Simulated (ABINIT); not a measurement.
**SnS2 (Berndtite-2T): G0W0 in ABINIT against the screening cutoff in the self-energy**

How does the gap of SnS2 (Berndtite-2T) converge in the screening cutoff in the self-energy?

Method: PBE and many-body steps on it, plane waves, in ABINIT 10.8.3.

The database entry behind the starting cell differs from later determinations by our own check (c about 0.5 % short), so it need not match the best structure at ambient conditions.

## (1) Starting point

The structure is trigonal, space group P-3m1 (No. 164). The conventional cell has a = 3.639 Å, b = 3.639 Å, c = 5.868 Å, α = 90.00°, β = 90.00°, γ = 120.00°. Nearest to Sn lie 6 S at 2.56 Å. Nearest to S lie 3 Sn at 2.56 Å. Farther neighbours and most contacts between anions are not listed.

The cell and positions come from the Crystallography Open Database and are kept as given unless a step says otherwise.

## (2) Screening, 3×3×2 mesh, 445 bands, screening to 272.1 eV

This step: ABINIT 10.8.3; RPA screening on PBE, plane waves, norm-conserving pseudopotentials.

The RPA dielectric matrix is built and inverted for each q.

The input, run.abi:

```
acell 3*1.0 Angstrom
rprim 
  3.639000000016 -0.000000000004 0.000000000000
  -1.819500000005 3.151466444388 0.000000000000
  0.000000000000 0.000000000000 5.868000000000
ntypat 2
znucl 50 16
natom 3
typat 1 2 2
xred 
  0.000000000000 0.000000000000 0.000000000000
  0.333333333333 0.666666666667 0.250000000000
  0.666666666667 0.333333333333 0.750000000000
pp_dirpath "pseudos"
pseudos "Sn.upf, S.upf"
ecut 32
ngkpt 3 3 2
nshiftk 1
shiftk 0 0 0
kptopt 1
chksymbreak 0
istwfk *1
occopt 1
irdwfk 1
optdriver 3
nband 445
ecuteps 10
inclvkb 2
awtr 1
symchi 1
indata_prefix "in"
outdata_prefix "out"
tmpdata_prefix "tmp"
```

Command:

```
$ OMP_NUM_THREADS=1 mpirun -n 8 abinit run.abi > log
```

The program printed:

```text
.Version 10.8.3 of ABINIT. v10.8.2 released Aug 2026.

 Symmetries : space group P-3 m 1 (#164); Bravais hP (primitive hexag.)
[... echo of the input left out ...]
== DATASET  1 ==================================================================
-   mpi_nproc: 8, omp_nthreads: 1 (-1 if OMP is not activated)

--- !DatasetInfo
iteration_state: {dtset: 1, }
dimensions: {natom: 3, nkpt: 6, mband: 445, nsppol: 1, nspinor: 1, nspden: 1, mpw: 3959, }
cutoff_energies: {ecut:  32.0, pawecutdg:  -1.0, }
electrons: {nelect:   2.60000000E+01, charge:   0.00000000E+00, occopt:   1.00000000E+00, tsmear:   1.00000000E-02, }

 SCREENING: Calculation of the susceptibility and dielectric matrices

 Based on a program developped by R.W. Godby, V. Olevano, G. Onida, and L. Reining.
 Incorporated in ABINIT by V. Olevano, G.-M. Rignanese, and M. Torrent.
.Using double precision arithmetic ; gwpc =  8

[... cell and pseudopotentials left out ...]
--------------------------------------------------------------------------------

 ==== K-mesh for the wavefunctions ====
 Number of points in the irreducible wedge :     6
[... list of points left out ...]
 Together with 12 symmetry operations and time-reversal symmetry
 yields    18 points in the full Brillouin Zone.

 ==== Q-mesh for the screening function ====
 Number of points in the irreducible wedge :     6
[... list of points left out ...]
 Together with 12 symmetry operations and time-reversal symmetry
 yields    18 points in the full Brillouin Zone.

 setmesh: FFT mesh size selected  =    24x   24x   45
          total number of points  =        25920

 vcoul_init : cutoff-mode = AUXILIARY_FUNCTION
 q-points for optical limit:   1
     1)      0.000010    0.000020    0.000030

- screening: taking advantage of time-reversal symmetry
- Maximum band index for partially occupied states nbvw = 13
- Remaining bands to be divided among processors   nbcw = 432
- Number of bands treated by each node ~54

 Number of electrons calculated from density =   26.0000; Expected =   26.0000
 average of density, n =  0.057252
 r_s =    1.6096
 omega_plasma =   23.0808 [eV]

 calculating chi0 at frequencies [eV] :
  1    0.000000E+00    0.000000E+00
  2    0.000000E+00    2.308084E+01

--------------------------------------------------------------------------------
  q-point number  1        q = ( 0.000000, 0.000000, 0.000000) [r.l.u.]
--------------------------------------------------------------------------------
[... chi0 elements left out ...]
 For q-point:  0.000010 0.000020 0.000030
  dielectric constant =  11.0042
  dielectric constant without local fields =  12.8167

  Average fulfillment of the sum rule on Im[epsilon] for q-point    1 :    125.77  [%]
[... wings left out ...]
  q-point number  2        q = ( 0.333333, 0.000000, 0.000000) [r.l.u.]
--------------------------------------------------------------------------------
[... chi0 elements left out ...]
  Average fulfillment of the sum rule on Im[epsilon] for q-point    2 :    132.15  [%]

 [... 4 further q-points ...]
```

Elapsed: 2.1 min, on 8 MPI ranks of Intel Xeon Platinum 8488C (Sapphire Rapids), shared host; peak memory 2.3 GiB; 17 min of CPU time.

This step gave:

* ε∞ with local fields, on this mesh, along the program's q direction: 11.00
* the same without local fields: 12.82
* plasma frequency: 23.08 eV
* plane waves in the screening matrix: 687

Local fields lower ε∞ by 14 %. On a Γ-centred mesh this coarse the value itself is usually too large, while a short band sum pulls it down.

## (3) 1 Ha

This step: G0W0 on PBE, plane waves, norm-conserving pseudopotentials.

run.abi: that of step 2 with these lines changed.

```diff
@@ -24,8 +24,17 @@
 irdwfk 1
-optdriver 3
+optdriver 4
 nband 445
-ecuteps 10
-inclvkb 2
-awtr 1
-symchi 1
+gwcalctyp 0
+ecutsigx 32
+symsigma 1
+nkptgw 2
+kptgw 
+  0.0000000000 0.0000000000 0.0000000000
+  0.3333333333 0.0000000000 0.5000000000
+bdgw 
+  11 15
+  12 15
+ecuteps 1
+irdscr 1
+ppmodel 1
 indata_prefix "in"
```

The program printed:

```text
.Version 10.8.3 of ABINIT. v10.8.2 released Aug 2026.

 Symmetries : space group P-3 m 1 (#164); Bravais hP (primitive hexag.)
[... echo of the input left out ...]
== DATASET  1 ==================================================================
-   mpi_nproc: 8, omp_nthreads: 1 (-1 if OMP is not activated)

--- !DatasetInfo
iteration_state: {dtset: 1, }
dimensions: {natom: 3, nkpt: 6, mband: 445, nsppol: 1, nspinor: 1, nspden: 1, mpw: 3959, }
cutoff_energies: {ecut:  32.0, pawecutdg:  -1.0, }
electrons: {nelect:   2.60000000E+01, charge:   0.00000000E+00, occopt:   1.00000000E+00, tsmear:   1.00000000E-02, }

 SIGMA: Calculation of the GW corrections

 Based on a program developped by R.W. Godby, V. Olevano, G. Onida, and L. Reining.
 Incorporated in ABINIT by V. Olevano, G.-M. Rignanese, and M. Torrent.
.Using double precision arithmetic ; gwpc =  8

[... cell and pseudopotentials left out ...]
--------------------------------------------------------------------------------

 ==== K-mesh for the wavefunctions ====
 Number of points in the irreducible wedge :     6
[... list of points left out ...]
 Together with 12 symmetry operations and time-reversal symmetry
 yields    18 points in the full Brillouin Zone.

 ==== Q-mesh for screening function ====
 Number of points in the irreducible wedge :     6
[... list of points left out ...]
 Together with 12 symmetry operations and time-reversal symmetry
 yields    18 points in the full Brillouin Zone.

 vcoul_init : cutoff-mode = AUXILIARY_FUNCTION
 q-points for optical limit:   1
     1)      0.000010    0.000020    0.000030
 setmesh: FFT mesh size selected  =    32x   32x   60
          total number of points  =        61440

 Number of electrons calculated from density =   26.0000; Expected =   26.0000
 average of density, n =  0.057252
 r_s =    1.6096
 omega_plasma =   23.0808 [eV]

 === KS Band Gaps ===
  >>>> For spin  1
   Minimum direct gap =   1.9522 [eV], located at k-point      :   0.0000  0.0000  0.0000
   Fundamental gap    =   1.8905 [eV], Top of valence bands at :   0.0000  0.0000  0.0000
                                       Bottom of conduction at :   0.3333  0.0000  0.5000
 SIGMA fundamental parameters:
 PLASMON POLE MODEL  1
 number of plane-waves for SigmaX                 3959
 number of plane-waves for SigmaC and W             23
 number of plane-waves for wavefunctions          3959
 number of bands                                   445
 number of independent spin polarizations            1
 number of spinorial components                      1
 number of k-points in IBZ                           6
 number of q-points in IBZ                           6
 number of symmetry operations                      12
 number of k-points in BZ                           18
 number of q-points in BZ                           18
 number of frequencies for dSigma/dE                 9
 frequency step for dSigma/dE [eV]                0.25
 number of omega for Sigma on real axis              0
 max omega for Sigma on real axis  [eV]           0.00
 zcut for avoiding poles [eV]                     0.10

 EPSILON^-1 parameters (SCR file):
 dimension of the eps^-1 matrix on file            687
 dimension of the eps^-1 matrix used                23
 number of plane-waves for wavefunctions          3959
 number of bands                                   445
 number of q-points in IBZ                           6
 number of frequencies                               2
 number of real frequencies                          1
 number of imag frequencies                          1

 matrix elements of self-energy operator (all in [eV])

 Perturbative Calculation

--- !SelfEnergy_ee
iteration_state: {dtset: 1, }
kpoint     : [   0.000,    0.000,    0.000, ]
spin       : 1
KS_gap     :    1.952
QP_gap     :    2.607
Delta_QP_KS:    0.655
data: !SigmaeeData |
     Band     E0 <VxcDFT>   SigX SigC(E0)      Z dSigC/dE  Sig(E)    E-E0       E
       11   3.379 -13.527 -16.006   2.612   0.798  -0.253 -13.420   0.106   3.485
       12   3.379 -13.527 -16.006   2.612   0.798  -0.253 -13.420   0.106   3.485
       13   3.772 -13.459 -16.122   2.612   0.798  -0.253 -13.500  -0.041   3.731
       14   5.724 -12.661  -8.638  -3.271   0.817  -0.225 -12.047   0.614   6.338
       15   7.427 -10.579  -6.322  -3.830   0.820  -0.220 -10.229   0.349   7.777

--- !SelfEnergy_ee
iteration_state: {dtset: 1, }
kpoint     : [   0.333,    0.000,    0.500, ]
spin       : 1
KS_gap     :    2.437
QP_gap     :    3.025
Delta_QP_KS:    0.587
data: !SigmaeeData |
     Band     E0 <VxcDFT>   SigX SigC(E0)      Z dSigC/dE  Sig(E)    E-E0       E
       12   2.696 -12.612 -15.447   2.674   0.795  -0.258 -12.740  -0.128   2.569
       13   3.225 -13.259 -15.819   2.605   0.797  -0.254 -13.223   0.036   3.261
       14   5.663 -12.432  -8.731  -2.935   0.814  -0.229 -11.809   0.623   6.286
       15   8.753 -10.737  -6.262  -3.878   0.815  -0.227 -10.251   0.486   9.239

== END DATASET(S) ==============================================================
================================================================================

 -outvars: echo values of variables after computation  --------
           etotal      0.0000000000E+00
            nband         445
             nkpt           6
          spgroup         164
 [... the other variables as echoed above ...]

 Calculation completed.
```

Wall time 6.1 s (8 MPI ranks); peak memory 0.44 GiB; 46 s of CPU time.

This step gave:

```yaml
g0w0_gap_on_the_points_computed: 2.555 eV
starting_gap_on_the_mesh: 1.890 eV
k_of_the_valence_top: 0, 0, 0
k_of_the_conduction_bottom: 0.3333, 0, 0.5
z_at_the_valence_top: 0.798
z_at_the_conduction_bottom: 0.814
least_direct_g0w0_gap_on_the_computed_points: 2.607 eV
```

## (4) 2 Ha

run.abi: that of step 3 with these lines changed.

```diff
@@ -36,3 +36,3 @@
   12 15
-ecuteps 1
+ecuteps 2
 irdscr 1
```

The program printed:

```text
.Version 10.8.3 of ABINIT. v10.8.2 released Aug 2026.

 Symmetries : space group P-3 m 1 (#164); Bravais hP (primitive hexag.)
[... echo of the input left out ...]
== DATASET  1 ==================================================================
-   mpi_nproc: 8, omp_nthreads: 1 (-1 if OMP is not activated)

--- !DatasetInfo
iteration_state: {dtset: 1, }
dimensions: {natom: 3, nkpt: 6, mband: 445, nsppol: 1, nspinor: 1, nspden: 1, mpw: 3959, }
cutoff_energies: {ecut:  32.0, pawecutdg:  -1.0, }
electrons: {nelect:   2.60000000E+01, charge:   0.00000000E+00, occopt:   1.00000000E+00, tsmear:   1.00000000E-02, }

 SIGMA: Calculation of the GW corrections

 Based on a program developped by R.W. Godby, V. Olevano, G. Onida, and L. Reining.
 Incorporated in ABINIT by V. Olevano, G.-M. Rignanese, and M. Torrent.
.Using double precision arithmetic ; gwpc =  8

[... cell and pseudopotentials left out ...]
--------------------------------------------------------------------------------

 ==== K-mesh for the wavefunctions ====
 Number of points in the irreducible wedge :     6
[... list of points left out ...]
 Together with 12 symmetry operations and time-reversal symmetry
 yields    18 points in the full Brillouin Zone.

 ==== Q-mesh for screening function ====
 Number of points in the irreducible wedge :     6
[... list of points left out ...]
 Together with 12 symmetry operations and time-reversal symmetry
 yields    18 points in the full Brillouin Zone.

 vcoul_init : cutoff-mode = AUXILIARY_FUNCTION
 q-points for optical limit:   1
     1)      0.000010    0.000020    0.000030
 setmesh: FFT mesh size selected  =    32x   32x   60
          total number of points  =        61440

 Number of electrons calculated from density =   26.0000; Expected =   26.0000
[...]
number of omega for Sigma on real axis              0
 max omega for Sigma on real axis  [eV]           0.00
 zcut for avoiding poles [eV]                     0.10

 EPSILON^-1 parameters (SCR file):
 dimension of the eps^-1 matrix on file            687
 dimension of the eps^-1 matrix used                55
 number of plane-waves for wavefunctions          3959
 number of bands                                   445
 number of q-points in IBZ                           6
 number of frequencies                               2
 number of real frequencies                          1
 number of imag frequencies                          1

 matrix elements of self-energy operator (all in [eV])

 Perturbative Calculation

--- !SelfEnergy_ee
iteration_state: {dtset: 1, }
kpoint     : [   0.000,    0.000,    0.000, ]
spin       : 1
KS_gap     :    1.952
QP_gap     :    2.578
Delta_QP_KS:    0.626
data: !SigmaeeData |
     Band     E0 <VxcDFT>   SigX SigC(E0)      Z dSigC/dE  Sig(E)    E-E0       E
       11   3.379 -13.527 -16.006   2.386   0.782  -0.279 -13.599  -0.072   3.306
       12   3.379 -13.527 -16.006   2.386   0.782  -0.279 -13.599  -0.072   3.306
       13   3.772 -13.459 -16.122   2.384   0.783  -0.276 -13.678  -0.219   3.553
[...]
--- !SelfEnergy_ee
iteration_state: {dtset: 1, }
kpoint     : [   0.333,    0.000,    0.500, ]
spin       : 1
KS_gap     :    2.437
QP_gap     :    2.979
Delta_QP_KS:    0.541
data: !SigmaeeData |
     Band     E0 <VxcDFT>   SigX SigC(E0)      Z dSigC/dE  Sig(E)    E-E0       E
[...]
14   5.663 -12.432  -8.731  -3.189   0.802  -0.247 -12.022   0.410   6.073
       15   8.753 -10.737  -6.262  -4.112   0.806  -0.240 -10.445   0.292   9.045

== END DATASET(S) ==============================================================
================================================================================

 -outvars: echo values of variables after computation  --------
           etotal      0.0000000000E+00
            nband         445
             nkpt           6
          spgroup         164
 [... the other variables as echoed above ...]

 Calculation completed.
```

Run time: 6.4 s. Hardware: 8 MPI ranks; peak memory 1.3 GiB.

This step gave:

```yaml
g0w0_gap_on_the_points_computed: 2.520 eV
starting_gap_on_the_mesh: 1.890 eV
k_of_the_valence_top: 0, 0, 0
k_of_the_conduction_bottom: 0.3333, 0, 0.5
z_at_the_valence_top: 0.783
z_at_the_conduction_bottom: 0.802
least_direct_g0w0_gap_on_the_computed_points: 2.578 eV
```

## (5) 3.5 Ha

The self-energy is evaluated for the states that the input lists, and the levels follow from it, in one-shot runs by the linearised quasiparticle equation.

run.abi: that of step 4 with these lines changed.

```diff
@@ -36,3 +36,3 @@
   12 15
-ecuteps 2
+ecuteps 3.5
 irdscr 1
```

The program printed:

```text
.Version 10.8.3 of ABINIT. v10.8.2 released Aug 2026.

 Symmetries : space group P-3 m 1 (#164); Bravais hP (primitive hexag.)
[... echo of the input left out ...]
== DATASET  1 ==================================================================
-   mpi_nproc: 8, omp_nthreads: 1 (-1 if OMP is not activated)

--- !DatasetInfo
iteration_state: {dtset: 1, }
dimensions: {natom: 3, nkpt: 6, mband: 445, nsppol: 1, nspinor: 1, nspden: 1, mpw: 3959, }
cutoff_energies: {ecut:  32.0, pawecutdg:  -1.0, }
[...]
Band     E0 <VxcDFT>   SigX SigC(E0)      Z dSigC/dE  Sig(E)    E-E0       E
[...]
14   5.663 -12.432  -8.731  -3.476   0.794  -0.260 -12.254   0.178   5.841
       15   8.753 -10.737  -6.262  -4.293   0.800  -0.250 -10.592   0.145   8.898

== END DATASET(S) ==============================================================
================================================================================

 -outvars: echo values of variables after computation  --------
           etotal      0.0000000000E+00
            nband         445
             nkpt           6
          spgroup         164
 [... the other variables as echoed above ...]

 Calculation completed.
```

The job ended after 11 s (8 MPI ranks; peak memory 1.5 GiB; 88 s of CPU time).

Numbers from this step:

| Property | Result |
| --- | --- |
| G0W0 gap on the points computed | 2.564 eV |
| starting gap on the mesh | 1.890 eV |
| k of the valence top | 0, 0, 0 |
| k of the conduction bottom | 0.3333, 0, 0.5 |
| least direct G0W0 gap on the computed points | 2.672 eV |

The gap on the mesh goes from 1.89 eV to 2.56 eV, a correction of +0.67 eV.

[end of part 1 of 2]

[Paths, hosts, dates, memory and timing lines, banners, echoed tables and standing remarks are left out of the program output.]

[Logs are printed without paths, hosts, clocks, repeated set-up lines and the standing remarks that a program may print on its own settings, such as how far it seeks lower states.]

[Runs of the session that timed out or met a known fault of the program may be left out.]

[Hosts, paths, dates, database ids (printed as entryN), source tags and the programs' standing remarks are cut or masked in the printed files.]

[G0W0 gaps are taken among the corrected bands and points alone; a level outside them can change the order at an edge.]

[Where the unnamed code stands beside ABINIT at settings called matched, ABINIT's density can come from a denser mesh and the files from another edition; pairs whose starting gaps differed by over 0.03 eV were left out, so agreement reads better than it is.]
